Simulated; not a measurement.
**Au (Gold, Fm-3m): thermal expansion from first principles**

Wanted: α(T), C_P(T) and B(T) of Au (Gold) in the quasi-harmonic approximation.

Experimental results on record:
- volume expansion coefficient 42.8 1e-6/K near room temperature (given in “The thermal expansion of gold: point defect concentrations and pre-melting in a face-centred cubic metal”, 2018, pmc:5884389)

Calculated with an electronic-structure code; DFT PBEsol, scalar-relativistic, plane waves, PAW.

Most raw output is cut from this account.

The database entry behind the starting cell differs from later determinations by our own check (0.1 to 0.3 % short, probably kX units), so it need not match the best structure at ambient conditions.

## Step 1: The structure

It takes space group Fm-3m (No. 225, cubic). The conventional cell has a = 4.070 Å, b = 4.070 Å, c = 4.070 Å, α = 90.00°, β = 90.00°, γ = 90.00°. Nearest to Au lie 12 Au at 2.88 Å.

## Step 2: A first coarse run

Before spending time, one coarse run tells the gap and the pressure of the starting cell.

input.yaml

```yaml
crystal:
  lattice:
    - [0.0, 2.035, 2.035]
    - [2.035, 0.0, 2.035]
    - [2.035, 2.035, 0.0]
  atoms:
    - { symbol: Au, position: [0.0, 0.0, 0.0] }
kpoints:
  mp_grid: { grid: [8, 8, 8] }
hamiltonian:
  xc: pbesol
scf:
  occupations: { method: gaussian, width: 0.1 }
  lower_state_search: "off"
output:
  forces: true
  stress: true
  eigenvalues: true
```

Command:

```sh
$ dft run input.yaml --threads 8 --pin off --max-ram 16384MiB --backend cpu --events-out ev --progress --plain --runs-dir out
```

Wall time 0.3 s (8 threads of Arm Neoverse V1, shared host); peak memory 0.26 GiB.

This step gave:

* pressure: 2.735 GPa
* volume per atom: 16.85 Å³/atom
* gap on the k-mesh: 0 eV

The start is under 2.7 GPa at this level and looks like a metal on this mesh.

## Step 3: Relaxation

The vibrations must be taken about the equilibrium of this functional, not about the starting cell, so the structure is relaxed.

input.yaml, the sections that differ from step 2:

```yaml
kpoints:
  mp_grid: { grid: [18, 18, 18] }
output:
  forces: true
  stress: true
  eigenvalues: true
  write_density: true
  write_potential: true
  elf: true
  volumetric_format: npy
relax:
  adjacent_minimum: "off"
  f_tol: 0.005
  max_steps: 80
  cell: { stress_tol: 0.05 }
# crystal, hamiltonian, scf: as in step 2
```

Run time: 2.3 s. Hardware: 8 threads; peak memory 0.34 GiB; 14 s of CPU time.

The steps of the relaxation:

| step | energy less that of the first step (eV) | largest force component (eV/Å) | pressure (GPa) | volume (Å³) |
| --- | --- | --- | --- | --- |
| 1 | 0.0000 | 0.0000 | 1.82 | 16.85 |
| 2 | 0.0023 | 0.0000 | -3.05 | 17.34 |
| 3 | -0.0009 | 0.0000 | -0.08 | 17.03 |
| 4 | -0.0009 | 0.0000 | 0.00 | 17.03 |
| 5* | -0.0010 | 0.0000 | 0.00 | 17.03 |

Relaxation steps marked * repeat the geometry before them on a plane-wave basis chosen anew for their cell, so energy and pressure can jump there. Relaxation step 2 was tried and not accepted.

| conventional cell, symmetrised | before | after | change |
| --- | --- | --- | --- |
| a (Å) | 4.070 | 4.084 | +0.3 % |
| b (Å) | 4.070 | 4.084 | +0.3 % |
| c (Å) | 4.070 | 4.084 | +0.3 % |
| volume (Å³/atom) | 16.85 | 17.03 | +1.0 % |

Final coordinates:

```cif
data_structure
_symmetry_space_group_name_H-M 'P 1'
_symmetry_Int_Tables_number 1
_cell_length_a 2.8876
_cell_length_b 2.8876
_cell_length_c 2.8876
_cell_angle_alpha 60.000
_cell_angle_beta 60.000
_cell_angle_gamma 60.000
_cell_volume 17.03
loop_
_atom_site_label
_atom_site_type_symbol
_atom_site_fract_x
_atom_site_fract_y
_atom_site_fract_z
_atom_site_occupancy
Au1 Au 0.00000 0.00000 0.00000 1
```

Numbers from this step:

| Item | Value |
| --- | --- |
| pressure | -0.002116 GPa |
| volume per atom | 17.03 Å³/atom |

ELF in the ac plane of the conventional cell at fractional y = 0.000, with atoms of Au within 0.2 Å of it. It is the smooth field of the valence electrons, not physical close to the nuclei.

Ten even steps from '0' (0.11) to '9' (0.74), each cell a mean:
```
97641000012578
76521000012467
54311112111245
22111244321122
11113566542111
00124678753100
00125799864200
00125789764100
00124677652100
21112455431111
43211222211124
65421111111356
87531000012467
98642000012579
```
Columns run along a (4.1 Å), rows up along c (4.1 Å), edges of the conventional cell, whose origin can differ from the input's. Atoms in or near the plane, at fractional coordinates: Au at (0.00, 0.00), Au at (0.50, 0.50).

Electrostatic potential energy in the ac plane of the conventional cell at fractional y = 0.000, with atoms of Au within 0.2 Å of it. With pseudopotentials it is smooth inside the atoms' cores, unlike the true potential.

Ten even steps from '0' (-30 eV) to '9' (24 eV), each cell a mean:
```
00269999998400
01479999998620
35789999999864
88998766789988
99997421258999
99985100027999
99983000016999
99984000026999
99986200147999
99998643578999
67899888899876
12589999999742
00279999998510
00169999998300
```
Columns run along a (4.1 Å; values clipped at the 3rd and 97th percentile), rows up along c (4.1 Å), edges of the conventional cell, whose origin can differ from the input's. Atoms in or near the plane, at fractional coordinates: Au at (0.00, 0.00), Au at (0.50, 0.50).

Valence density in the ac plane of the conventional cell at fractional y = 0.000, with atoms of Au within 0.2 Å of it. It is the smooth field of the valence electrons, not physical close to the nuclei.

Ten even steps from '_' (0 e/Å³) to '@' (14 e/Å³), each cell a mean:
```
%%**::________________..==##
==--..__________________::==
....______________________..
____________________________
__________..::--::__________
________..--**##++::________
________..==%%@@##--________
________..==##%%**::________
__________::====--..________
____________......__________
____________________________
--::____________________..::
##++::________________..--**
@@##--________________..==%%
```
Columns run along a (4.1 Å), rows up along c (4.1 Å), edges of the conventional cell, whose origin can differ from the input's. Atoms in or near the plane, at fractional coordinates: Au at (0.00, 0.00), Au at (0.50, 0.50).

The relaxation ends with a pressure of 0.00 GPa.

## Step 4: Tight relaxation

The relaxation is repeated with tighter thresholds on force and stress, since phonons are sensitive to what is left; a change of mesh or smearing in the input moves the cell too.

input.yaml

```yaml
crystal:
  lattice:
    - [0.0, 2.0418614719, 2.0418614719]
    - [2.0418614719, 0.0, 2.0418614719]
    - [2.0418614719, 2.0418614719, 0.0]
  atoms:
    - { symbol: Au, position: [0.0, 0.0, 0.0] }
kpoints:
  mp_grid: { grid: [20, 20, 20] }
hamiltonian:
  xc: pbesol
scf:
  occupations: { method: methfessel_paxton, width: 0.2 }
  lower_state_search: "off"
output:
  forces: true
  stress: true
  eigenvalues: true
relax:
  adjacent_minimum: "off"
  f_tol: 0.001
  max_steps: 60
  cell: { stress_tol: 0.01 }
```

Elapsed: 2.2 s, on 8 threads; peak memory 0.36 GiB; 14 s of CPU time.

Little changed from the start: no atom moved by 0.005 Å and no cell edge by 0.1 %.

Numbers from this step:

* pressure: -4.90e-5 GPa
* volume per atom: 17.02 Å³/atom

The residual pressure is -4.9e-5 GPa, small enough for phonons.

## Step 5: Relaxing at another setting

The functional, the potentials or the cutoff change, so the crystal is relaxed again at the new setting.

input.yaml, the sections that differ from step 4:

```yaml
crystal:
  lattice:
    - [0.0, 2.0417303821, 2.0417303821]
    - [2.0417303821, 0.0, 2.0417303821]
    - [2.0417303821, 2.0417303821, 0.0]
  atoms:
    - { symbol: Au, position: [0.0, 0.0, 0.0] }
output:
  forces: true
  stress: true
  eigenvalues: true
  write_density: true
  write_potential: true
  elf: true
  volumetric_format: npy
basis:
  ecutwfc: 550.0
# kpoints, hamiltonian, scf, relax: as in step 4
```

Run time: 1.8 s. Hardware: 8 threads; peak memory 0.41 GiB; 11 s of CPU time.

Little changed from the start: no atom moved by 0.005 Å and no cell edge by 0.1 %.

This step gave:

```
pressure : -0.008806 GPa
```

Valence density in the ac plane of the conventional cell at fractional y = 0.000, with atoms of Au within 0.2 Å of it. It is the smooth field of the valence electrons, not physical close to the nuclei.

Ten even steps from '_' (0 e/Å³) to '@' (14 e/Å³), each cell a mean:
```
%%**::________________..==##
==--..__________________::==
....______________________..
____________________________
__________..::--::__________
________..--**##++::________
________..==%%@@##--________
________..==##%%**::________
__________::====--..________
____________......__________
____________________________
--::____________________..::
##++::________________..--**
@@##--________________..==%%
```
Columns run along a (4.1 Å), rows up along c (4.1 Å), edges of the conventional cell, whose origin can differ from the input's. Atoms in or near the plane, at fractional coordinates: Au at (0.00, 0.00), Au at (0.50, 0.50).

ELF in the ac plane of the conventional cell at fractional y = 0.000, with atoms of Au within 0.2 Å of it. It is the smooth field of the valence electrons, not physical close to the nuclei.

Ten even steps from '0' (0.11) to '9' (0.74), each cell a mean:
```
97641000012578
76531000012467
54311112111245
22111344321122
11113566542111
00124678753100
00125799864200
00125789764100
00124677653100
21112455431111
43211222211134
65421111111356
87531000012467
98642000012579
```
Columns run along a (4.1 Å), rows up along c (4.1 Å), edges of the conventional cell, whose origin can differ from the input's. Atoms in or near the plane, at fractional coordinates: Au at (0.00, 0.00), Au at (0.50, 0.50).

Electrostatic potential energy in the ac plane of the conventional cell at fractional y = 0.000, with atoms of Au within 0.2 Å of it. With pseudopotentials it is smooth inside the atoms' cores, unlike the true potential.

Ten even steps from '_' (-30 eV) to '@' (24 eV), each cell a mean:
```
____::**@@@@@@@@@@@@%%==____
__..==##@@@@@@@@@@@@%%**::__
--++##%%@@@@@@@@@@@@@@%%**==
%%%%@@@@%%##****##%%@@@@%%%%
@@@@@@@@##==::..::++%%@@@@@@
@@@@@@%%++..______::##@@@@@@
@@@@@@%%--________..**@@@@@@
@@@@@@%%==________::**@@@@@@
@@@@@@%%**::____..==##@@@@@@
@@@@@@@@%%**==--++##%%@@@@@@
**##%%@@@@%%%%%%%%@@@@%%##**
..::++%%@@@@@@@@@@@@@@##==::
____::##@@@@@@@@@@@@%%++..__
____..**@@@@@@@@@@@@%%--____
```
Columns run along a (4.1 Å; values clipped at the 3rd and 97th percentile), rows up along c (4.1 Å), edges of the conventional cell, whose origin can differ from the input's. Atoms in or near the plane, at fractional coordinates: Au at (0.00, 0.00), Au at (0.50, 0.50).

The residual pressure is -0.0088 GPa, small enough for phonons.

## Step 6: Phonons on strained cells

Thermal expansion follows from how the free energy of the vibrations (and of the electrons in a metal) changes with strain, so the program makes strained cells, their phonons and a fit in one run.

input.yaml, the sections that differ from step 5:

```yaml
output:
  eigenvalues: true
phonons:
  method: dfpt
  qmesh: [4, 4, 4]
  temperatures: { t_max: 1200.0, t_step: 50 }
  thermal_expansion: {}
# crystal, kpoints, hamiltonian, scf, basis: as in step 5
# relax: removed
```

Run time: 22 min. Hardware: 8 threads; peak memory 5.3 GiB; 2.7 h of CPU time.

Numbers from this step:

```yaml
pressure: -0.008805 GPa
volume_expansion_coefficient_at_298_k: 51.27 1e-6/K
c_p_at_298_k: 26.01 J/mol-atom/K
entropy_at_298_k: 49.62 J/mol-atom/K
isothermal_bulk_modulus_at_298_k: 154.9 GPa
grueneisen_parameter_at_298_k: 3.338
volume_at_298_k: 17.27 Å³/atom
principal_linear_expansion_coefficients_at_298_k: 17.09, 17.09, 17.09 1e-6/K
```

Strained cells of the study; zero-point energy where phonons were solved; the pressures are stresses at a fixed cutoff and can carry an offset from the finite basis. Expansion cells, by row:

| cell | \|a\| (Å) | \|b\| (Å) | \|c\| (Å) | V (Å³/atom) | E - E_lowest (meV/atom) | pressure, compression positive (GPa) | gap (eV) | zero-point energy (meV/atom) |
| --- | --- | --- | --- | --- | --- | --- | --- | --- |
| 1 | 2.887 | 2.887 | 2.887 | 17.02 | 0 | -0.014 | - | - |
| 2 | 2.911 | 2.911 | 2.911 | 17.43 | 5.161 | -3.906 | - | - |
| 3 | 2.865 | 2.865 | 2.865 | 16.62 | 5.426 | 4.444 | - | - |
| 4 | 2.888 | 2.888 | 2.888 | 17.03 | 0.001 | -0.066 | - | 16.57 |
| 5 | 2.902 | 2.902 | 2.902 | 17.28 | 2.132 | -2.561 | - | 15.78 |
| 6 | 2.921 | 2.921 | 2.921 | 17.63 | 10.93 | -5.542 | - | 14.75 |
| 7 | 2.938 | 2.938 | 2.938 | 17.94 | 23.91 | -7.879 | - | 13.84 |
| 8 | 2.955 | 2.955 | 2.955 | 18.25 | 41.46 | -9.972 | - | 12.93 |
| 9 | 2.973 | 2.973 | 2.973 | 18.57 | 63.27 | -11.84 | - | 12.02 |
| 10 | 2.859 | 2.859 | 2.859 | 16.53 | 8.4 | 5.601 | - | - |
| 11 | 2.873 | 2.873 | 2.873 | 16.77 | 2.014 | 2.65 | - | - |
| 12 | 2.996 | 2.996 | 2.996 | 19.02 | 99.68 | -14.06 | - | - |
| 13 | 2.991 | 2.991 | 2.991 | 18.91 | 90.31 | -13.56 | - | 11.04 |

(Part 1 of 2 ends here.)

[Logs are printed without paths, hosts, clocks, repeated set-up lines and the standing remarks that a program may print on its own settings, such as how far it seeks lower states.]

[Hosts, paths, dates, database ids (printed as entryN), source tags and the programs' standing remarks are cut or masked in the printed files.]

[A step with changed settings may run another functional than the one named; its input shows which.]

[Pressures of single members of a volume series are the stress at the run's cutoff; with an incomplete basis they can lie off −dE/dV of the same runs, and they are not shown converged.]
